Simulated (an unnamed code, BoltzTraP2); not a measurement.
## VOF2: deformation potentials from strained cells: cost of one run

unnamed code; DFT PBEsol+U, scalar-relativistic, plane waves, PAW. The cell holds 4 atoms.

File input.yaml:

```yaml
crystal:
  lattice:
    - [4.8937586092, -1.8543812809, -0.0400761907]
    - [4.8937586092, 1.8543812809, -0.0400761907]
    - [-0.8972057111, 0.0, 2.8788144412]
  atoms:
    - { symbol: V, position: [0.0377406926, 0.9622593074, 0.0], spin: 0.82 }
    - { symbol: O, position: [0.4776099741, 0.5223900259, 0.0], spin: -0.13 }
    - { symbol: F, position: [0.8451386559, 0.8930573227, 0.3690977954] }
    - { symbol: F, position: [0.1069426773, 0.1548613441, 0.6309022046] }
kpoints:
  mp_grid: { grid: [8, 8, 8] }
hamiltonian:
  xc: pbesol
  hubbard: { sites: [{ species: V, l: d, u_eff: 3.25 }] }
scf:
  occupations: { method: gaussian, width: 0.01 }
  n_extra_bands: 7
output:
  forces: true
  stress: true
  eigenvalues: true
  populations: true
  eigenstates:
    kpoints:
      - [0.5, 0.5, 0.5]
      - [0.0, 0.0, 0.5]
      - [0.0, 0.0, 0.5]
      - [0.5, 0.5, 0.5]
      - [0.307975441, 0.307975441, 0.451330451]
      - [-0.240694108, -0.240694108, -0.451330451]
      - [0.0, 0.0, 0.0]
  write_potential: true
  volumetric_format: npy
magnetization:
  spin_polarized: true
relax:
  adjacent_minimum: "off"
  f_tol: 0.002
  max_steps: 30
```

Launch:

```bash
> dft run input.yaml --threads 2 --pin off --max-ram 5120MiB --backend cpu --events-out ev --progress --plain --runs-dir out
```

The cutoff in use is 420 eV. For reference, a run of the same kind (4 atoms, 95 k-points, 24 bands, 1,045 plane waves and two spins; 52 SCF cycles) took 2.2 min and 0.65 GiB on the same hardware.

Q: Estimate wall time and peak memory on 2 threads of Arm Neoverse V1, shared host.

A cutoff of 420 eV is a sphere of radius 10.5 Å⁻¹, so a cell of 52 Å³ holds about V·G³/6π² = 1,019 plane waves. Symmetry cuts the 8×8×8 mesh from 512 to 150 points. The run has 150 k-points, 24 bands, 1,013 plane waves and two spins. Taking the work of a cycle as k-points × spins × bands × plane waves, that is 1.5 times the reference, or 3.4 min at the reference's 52 cycles. The run needed 47 SCF cycles over 5 ionic steps, which makes it about 3.1 min. One copy of the wavefunctions takes 0.11 GiB at 16 bytes a coefficient, against 0.071 GiB in the reference; grids, projectors and work arrays come on top. Measured: about 3 min, with a peak of 0.81 GiB. The estimate holds within 25 %.

[Launcher and loader lines and one remark on files are left out of these logs.]

[Logs are printed without paths, hosts, clocks, repeated set-up lines and the standing remarks that a program may print on its own settings, such as how far it seeks lower states.]

[Hosts, paths, dates, database ids (printed as entryN), source tags and the programs' standing remarks are cut or masked in the printed files.]
